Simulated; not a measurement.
# Bands by layer and vacuum level of monolayer WSeS, part 4 of 4

Aim: the bands that angle-resolved photoemission would see on monolayer WSeS, and the vacuum level. Spin–orbit coupling is left out of the bands unless a step names it.

DFT, LDA, plane-wave PAW, default files, scalar-relativistic.

So far, gap on the k-mesh (eV): step 2 (the crystal that the slab is cut from) 1.04.

## 5. A slab without images along the normal

Cutting the Coulomb interaction along the normal removes the images by another route.

Contents of input.yaml:

```yaml
crystal:
  lattice:
    - [3.1561284525, 0.0, 0.0]
    - [-1.5780642263, 2.7332874175, 0.0]
    - [0.0, 0.0, 18.2235596808]
  atoms:
    - { symbol: S, position: [0.6666666667, 0.3333333333, 0.5888551325] }
    - { symbol: W, position: [0.3333333333, 0.6666666667, 0.504670154] }
    - { symbol: Se, position: [0.6666666667, 0.3333333333, 0.4111759555] }
  periodic: [true, true, false]
kpoints:
  mp_grid: { grid: [12, 12, 1] }
scf:
  occupations: { method: fermi_dirac, width: 0.02 }
  n_extra_bands: 8
hamiltonian:
  xc: lda
  pseudopotentials: { kind: paw }
output:
  forces: true
  write_potential: true
  volumetric_format: []
  dos:
    projected: true
    de: 0.05
    e_range: [-30, 12]
    method: { smearing: { sigma: 0.12, scheme: gaussian } }
```

On the command line:

```bash
$ dft run input.yaml --threads 2 --pin off --max-ram 4096MiB --backend cpu --events-out ev --progress --plain --runs-dir out
```

Numbers of over 12 decimals in the logs are rounded to 6 here.

Log:

```text
Warning: crystal.periodic: the lattice vector that does not repeat stood 0.000° off the slab's normal, 18.224 Å along it as the deck builds it. The run solves the slab on a vector along the normal, 30.276 Å long, with every atom where it was (on the deck's vector they left 14.99 Å outside them, and the widest stretch free of ions among them is 1.70 Å). A fractional position that the run reports is one of the run's ce [...]
crystal.periodic: the lattice vector that does not repeat stood 0.000° off the slab's normal, 18.224 Å along it as the deck builds it. The run solves the slab on a vector along the normal, 30.276 Å long, with every atom where it was (on the deck's vector they left 14.99 Å outside them, and the widest stretch free of ions among them is 1.70 Å). A fractional position that the run reports is one of the run's cell, which [...]
[...]
Crystal: 3 atoms, lattice volume = 261.178 Å³
Basis set: ecut = 420 eV, 5069 PW (Γ)
Bands: 26, of which v1, the nominal top of the filled ones, is band 18 counted from 1 (17 counted from 0)
Symmetry: 6 space group operations
[...]
k-points: 19 of 144 (time reversal used)
[...]
SCF iter   1: F=—  HF=-16384.816268 eV  |F-HF|=—  |Δ(HF+E_count)|=         —  Δρ=4.84e-3  dr2=3.14e-1  ethr=1.77e-3  ⟨swp⟩=14.9  Hψ=4223  notcnv=0  defer=2
[...]
SCF iter   8: F=-16384.788249 eV  HF=-16384.788249 eV  |F-HF|=2.54e-8  |Δ(HF+E_count)|=   1.08e-7  Δρ=4.19e-6  dr2=5.08e-8  ethr=2.78e-10  ⟨swp⟩=29.2  Hψ=6181  notcnv=0
SCF 1 converged in 8 iterations: F = -16384.788249 eV  dr2 = 5.08e-8
[...]
SCF converged after 8 iterations
Free energy (F): -16384.788249 eV
[...]
Internal energy: -16384.788249 eV  (E = F + TS)
E sigma→0 (E₀):  -16384.788249 eV
Fermi energy:    -4.757794 eV
[...]
--- Forces (eV/Å), atoms counted from 1 ---
  atom   1  S      0.00000000    -0.00000000     0.08267140
  atom   2  W      0.00000000     0.00000000     0.03064126
  atom   3  Se    -0.00000000    -0.00000000    -0.11362485
  max |Σ_I F_I| component: 3.12e-4 eV/Å
--- Band table (eV; the first three rows and the last of 19) ---
  k-point 0: bands = [... 14 lower, -8.0699, -6.7930, -6.7930, -5.9127, -2.4561, -2.4561, -2.1632 (-2.1632°), -2.1632 (-2.1632°), ... 4 higher]
  k-point 1: bands = [... 14 lower, -8.1965, -6.9620, -6.8325, -5.9256, -2.6853, -2.5950, -2.3916, -2.1579 (-2.1579°), ... 4 higher]
  k-point 2: bands = [... 14 lower, -8.0348, -7.2496, -7.0305, -6.1049, -3.3788, -2.6805, -2.6622, -1.7260 (-1.7260°), ... 4 higher]
  k-point 18: bands = [... 14 lower, -9.4344, -9.0279, -8.0436, -5.6460, -3.6382, -2.5954, -1.5947, 0.0917, ... 4 higher]
  ° read free of the cell's end (the report's vacuum.weakly_bound_levels)
```

Run time: 9.2 s. Hardware: 2 threads of Arm Neoverse V2, shared host; peak memory 0.48 GiB; 18 s of CPU time.

This step gave:

```
Fermi energy                     : -4.758 eV
ionisation potential, lower face : 5.290 eV
```

The DOS has structure finer than the step of the table below, so its rows give means over 1 eV, whole bins alone (the curve runs from -16.9 to 5.71 eV). Peaks (eV: height): total -4.3: 4.92, -3.5: 4.14, -1.7: 4.21, 3.0: 4.51; W 5d -0.6: 1.73, 2.3: 1.73, 2.8: 2.73, 3.3: 2.64; S 3p -5.6: 0.978, -4.3: 1.55, -3.5: 1.57, -1.7: 1.22; Se 4p -4.3: 1.24, -3.5: 1.24, -1.7: 1.62, -1.3: 0.926; S 3s -12.5: 1.90.

* holds the states left over by the projection beside any projected weight of its own. The DOS by E, zero at the valence-band maximum; means over each step; 7 of 8 lines; values in states/eV/cell:

```csv
E (eV),total,W 5d,S 3p,Se 4p,S 3s,Se 4s,W 6s
-16,0,0,0,0,0,0,0
-15,0.265,0.00197,0.00341,0.00618,0.0394,0.127,0.0860
-14,0.578,0.0171,0.00932,0.0258,0.0961,0.312,0.112
-13,2.42,0.260,0.0386,0.0441,0.895,1.07,0.0894
-12,0.733,0.128,0.0111,0.00206,0.488,0.0906,0.00775
-11,0,0,0,0,0,0,0
-10,0,0,0,0,0,0,0
-9,0,0,0,0,0,0,0
-8,0,0,0,0,0,0,0
-7,0.165,0.0301,0.0448,0.0617,0.00463,0.00323,0.0176
-6,1.88,0.529,0.546,0.577,0.0396,0.0331,0.127
-5,1.53,0.411,0.477,0.498,0.0274,0.0429,0.0419
-4,2.52,0.722,0.838,0.691,0.0861,0.0655,0.0702
-3,2.30,0.835,0.790,0.589,0.0189,0.0122,0.0110
-2,2.71,0.704,0.843,1.01,0.0440,0.0405,0.0125
-1,2.19,0.986,0.509,0.598,0.0139,0.0114,0.0195
0,0.698,0.434,0.145,0.0858,0.00312,0.00292,0.00808
1,1.0e-4,5.2e-5,1.5e-5,2.7e-5,0,1.9e-6,8.7e-7
2,1.43,0.813,0.166,0.327,0.00223,0.0213,0.0244
3,3.52,2.13,0.579,0.507,0.0489,0.0268,0.0521
4,1.66,0.825,0.315,0.311,0.0313,0.0233,0.0163
5,1.79,0.632,0.294,0.293,0.0423,0.0304,0.119
```

This run's widths, added to any smearing of the DOS itself: Gaussian 0.15 eV, Lorentzian 0.1 eV. Intensity against binding energy, zero at the valence-band maximum; values in % of the maximum within 13 eV:

```csv
binding energy (eV),100 eV,400 eV,1486.7 eV,8047.8 eV
-1.0,0.666,0.600,0.755,0.447
-0.5,1.27,1.14,1.52,0.902
0.0,8.69,7.86,12.6,7.60
0.5,60.7,52.9,75.1,44.6
1.0,39.7,36.2,45.8,26.6
1.5,47.0,46.7,52.8,30.1
2.0,65.2,61.1,58.3,32.8
2.5,59.8,51.2,56.1,31.7
3.0,45.5,38.6,44.0,24.9
3.5,93.2,79.1,76.3,42.1
4.0,35.5,32.1,33.2,19.9
4.5,66.7,58.6,57.1,35.7
5.0,21.7,20.5,20.7,12.1
5.5,68.9,60.3,63.1,36.9
6.0,41.6,39.1,41.1,25.5
6.5,21.8,20.9,20.6,13.1
7.0,1.79,1.68,1.69,1.06
7.5,0.751,0.698,0.720,0.461
8.0,0.507,0.475,0.492,0.327
8.5,0.400,0.380,0.394,0.274
9.0,0.352,0.341,0.353,0.260
9.5,0.342,0.340,0.350,0.273
10.0,0.371,0.377,0.387,0.319
10.5,0.459,0.476,0.485,0.418
11.0,0.678,0.714,0.719,0.637
11.5,1.36,1.43,1.41,1.25
12.0,8.64,8.64,8.03,6.27
12.5,94.4,98.7,97.1,84.3
13.0,55.7,64.8,67.9,71.4
13.5,22.7,27.4,28.2,31.6
14.0,7.78,10.7,12.0,15.4
14.5,6.43,8.88,9.97,13.2
15.0,4.89,6.77,7.59,10.5
15.5,0.498,0.623,0.677,0.815
16.0,0.263,0.310,0.331,0.364
16.5,0.185,0.212,0.225,0.236
```

From the valence-band maximum. The planar mean, electrostatic potential by z:

```csv
z (Å),"planar mean, electrostatic potential (eV)"
0,5.29
1,5.29
2,5.29
3,5.29
4,5.29
5,5.26
6,4.62
7,-4.01
8,-5.97
9,-16.5
10,-7.51
11,-6.60
12,5.01
13,5.96
14,6.00
15,6.00
16,6.00
17,6.00
18,6.00
19,6.00
20,6.00
21,6.00
22,6.00
23,6.00
24,5.83
25,5.30
26,5.29
27,5.29
28,5.29
29,5.29
30,5.29
```

Spectra as before, but with a recipe of its own (widths, and in some runs the light), which changes peak heights and what is resolved: Gaussian 0.15 eV, Lorentzian 0.1 eV plus 0 times the binding energy, linear light, analyser at 54.7°, emission 45° from the normal, Fermi edge at 300 K; some photon energies differ too.

The two runs compared:

```
                                                                quantity  this run  base run  difference
upper vacuum level less the lowest empty level (Kohn–Sham affinity) (eV)     4.204    4.2041     -1.0e-4
                                                  gap on the k-mesh (eV)    1.7983    1.7983      2.6e-5
```

The ionisation potential, upper vacuum level less the lowest empty level (Kohn–Sham affinity) and gap on the k-mesh move by 0.00 eV at most against the base run, so this change doesn't matter for them.

## 6. Maps in the surface zone

Analysers record intensity over the zone at fixed energy, so the same weights are taken on a square grid of wave vectors.

input.yaml, as its differences from that of step 5:

```diff
@@ -9,3 +9,2 @@
     - { symbol: Se, position: [0.6666666667, 0.3333333333, 0.4111759555] }
-  periodic: [true, true, false]
 kpoints:
@@ -22,6 +21,21 @@
   volumetric_format: []
-  dos:
-    projected: true
-    de: 0.05
-    e_range: [-30, 12]
-    method: { smearing: { sigma: 0.12, scheme: gaussian } }
+  eigenstates:
+    kpoints:
+      - [0.3042959, -0.2546454, 0.0]
+      - [0.3738663, -0.2894306, 0.0]
+      - [0.4434367, -0.3242158, 0.0]
+      - [-0.4869929, -0.359001, 0.0]
+      - [-0.4174225, -0.3937862, 0.0]
+      - [-0.3478521, -0.4285714, 0.0]
+      # [... 113 more points ...]
+      - [-0.0695704, 0.0347852, 0.0]
+      - [0.0, 0.0, 0.0]
+    e_range: [-3.0, 1.5]
+    unfold:
+      supercell_matrix: [[1, 0, 0], [0, 1, 0], [0, 0, 1]]
+      layers:
+        axis: 3
+        edges: [0.192059, 0.434842, 0.458128, 0.541872, 0.565158, 0.807941]
+efield:
+  axis: 3
+  dipole_correction: true
```

Log:

```text
[...]
Crystal: 3 atoms, lattice volume = 157.207 Å³
Basis set: ecut = 420 eV, 3025 PW (Γ)
Bands: 26, of which v1, the nominal top of the filled ones, is band 18 counted from 1 (17 counted from 0)
Symmetry: 6 space group operations
[...]
k-points: 19 of 144 (time reversal used)
[...]
SCF iter   1: F=—  HF=-16384.820829 eV  |F-HF|=—  |Δ(HF+E_count)|=         —  Δρ=6.19e-3  dr2=2.49e-1  ethr=1.77e-3  p=-0.065 e·Å  D=-7.45e-2 V/Å  ΔV_dip=1.36 eV  dr2_dipole=5.91e-2  V_vac-E_F(+/−)=5.69/4.33 eV  ⟨swp⟩=9.2  Hψ=2928  notcnv=0
[...]
SCF iter   9: F=-16384.788189 eV  HF=-16384.788189 eV  |F-HF|=1.05e-8  |Δ(HF+E_count)|=   6.49e-8  Δρ=2.87e-6  dr2=1.56e-8  ethr=2.78e-10  p=-0.034 e·Å  D=-3.91e-2 V/Å  ΔV_dip=0.71 eV  dr2_dipole=4.74e-11  V_vac-E_F(+/−)=5.11/4.40 eV  ⟨swp⟩=20.5  Hψ=4415  notcnv=0
SCF 1 converged in 9 iterations: F = -16384.788189 eV  dr2 = 1.56e-8
[...]
SCF converged after 9 iterations
Free energy (F): -16384.788189 eV
[...]
Internal energy: -16384.788189 eV  (E = F + TS)
E sigma→0 (E₀):  -16384.788189 eV
Fermi energy:    1.479027 eV
Dipole field:    D = -0.039130 V/Å  (p = -0.033995 e·Å, saw-weighted, corrected)
Work function:   Φ+ = 5.1141 eV   Φ− = 4.4010 eV
[...]
--- Forces (eV/Å), atoms counted from 1 ---
  atom   1  S      0.00000000     0.00000000     0.08268605
  atom   2  W     -0.00000000     0.00000000     0.03106341
  atom   3  Se    -0.00000000    -0.00000000    -0.11379316
  max |Σ_I F_I| component: 4.37e-5 eV/Å
--- Band table (eV; the first three rows and the last of 19) ---
  k-point 0: bands = [... 14 lower, -1.8331, -0.5562, -0.5562, 0.3241, 3.7807, 3.7807, 4.0736, 4.0736, ... 4 higher]
  k-point 1: bands = [... 14 lower, -1.9597, -0.7252, -0.5957, 0.3112, 3.5514, 3.6419, 3.8453, 4.0789, ... 4 higher]
  k-point 2: bands = [... 14 lower, -1.7979, -1.0128, -0.7936, 0.1319, 2.8580, 3.5564, 3.5747, 4.5108, ... 4 higher]
  k-point 18: bands = [... 14 lower, -3.1976, -2.7911, -1.8068, 0.5909, 2.5986, 3.6414, 4.6421, 6.3285, ... 4 higher]
```

Run time: 26 s. Hardware: 2 threads; peak memory 0.54 GiB.

This step gave:

| Property | Result |
| --- | --- |
| Fermi energy | 1.479 eV |
| ionisation potential, lower face | 5.289 eV |

A(k, E = -0.30 eV), top over kx and ky. Zero: valence-band maximum; centre [0, 0, 0]; axes [1, 0, 0], [0, 1, 0].

Ten even steps from '0' (0.031 eV⁻¹) to '9' (0.760 eV⁻¹):
```
000133210000012331000
000120132101231021000
000110033101330011000
000131211000112131000
000132000000000231000
000110000000000011000
000000000000000000000
012100001323100001210
133100004999400001331
113000028999820000311
002000149989941000200
113000028999820000311
133100004999400001331
012100001323100001210
000000000000000000000
000110000000000011000
000132000000000231000
000131211000112131000
000110033101330011000
000120132101231021000
000133210000012331000
```
Columns: kx (Å⁻¹) from -1.39 to 1.39; rows upwards: ky (Å⁻¹) from -1.39 to 1.39.

A(k, E = -0.80 eV), top over kx and ky. Zero: valence-band maximum; centre [0, 0, 0]; axes [1, 0, 0], [0, 1, 0].

Ten even steps from '0' (0.007 eV⁻¹) to '9' (0.863 eV⁻¹):
```
352000001444100000253
642000000181000000246
542000000191000000245
652000001262100000256
143000012525210000341
336211234414432112633
334955555777555559433
100261273222372162001
000143361111163341000
000135721111127531000
000134411111114431000
000135721111127531000
000143361111163341000
100261273222372162001
334955555777555559433
336211234414432112633
143000012525210000341
652000001262100000256
542000000191000000245
642000000181000000246
352000001444100000253
```
Columns: kx (Å⁻¹) from -1.39 to 1.39; rows upwards: ky (Å⁻¹) from -1.39 to 1.39.

Levels are drawn here with a half width of 0.15 eV, so heights of A(k,E) don't compare between steps with other widths.

In the map at -0.30 eV the intensity peaks 0.28 Å⁻¹ from the map's centre (the map runs past the first zone), and 18 % of the points pass 30 % of that peak; the grid step of 0.14 Å⁻¹ is coarse against sharp contours.

## 7. Outcome

```
ionisation potential          : 6.00 eV (upper face; lower face 5.29 eV)
electron affinity (Kohn–Sham) : 4.20 eV (slab's lowest empty level against the upper vacuum)
```

What this shows: The valence top of monolayer WSeS lies 6.00 eV (upper face; lower face 5.29 eV) below the vacuum and the lowest empty level 4.20 eV below the vacuum of the upper face. The gap on the path is indirect, from K to a point between K and Γ. The scalar-relativistic gap is 0.75 eV wider than in the crystal as given, the usual direction, since the bands that disperse along the stacking narrow in few sheets; relaxation of the sheet may add to it. At 1486.7 eV the valence spectrum has its highest listed peaks within 13 eV at 0.7 eV (W 5d), 1.8 eV (W 5d), 3.4 eV (W 5d), 4.3 eV (W 5d) and 12.8 eV (mixed, S 3s leading). The shell named is the one with most of the intensity, cross sections included, not always the one with most states there. In the main run, from 1486.7 eV towards hard X-rays the Se 4s share grows by 10 points, as its cross section falls more slowly with photon energy than those of the shells it gains on. With Coulomb interaction cut along the normal, the ionisation potential stays within 0.02 eV. The structure comes from a computed Materials Project entry, not from a measurement. Spin–orbit coupling is left out, which matters for the heavy atoms here. The affinity uses the Kohn–Sham gap, which is too small, so the true affinity is lower and the true ionisation potential usually higher.

[Logs are printed without paths, hosts, clocks, repeated set-up lines and the standing remarks that a program may print on its own settings, such as how far it seeks lower states.]

[Hosts, paths, dates, database ids (printed as entryN), source tags and the programs' standing remarks are cut or masked in the printed files.]

[Maps of the electrostatic potential energy from the program leave out the sawtooth potential of an applied field or a dipole correction, so their vacuum need not be flat; work functions include it.]
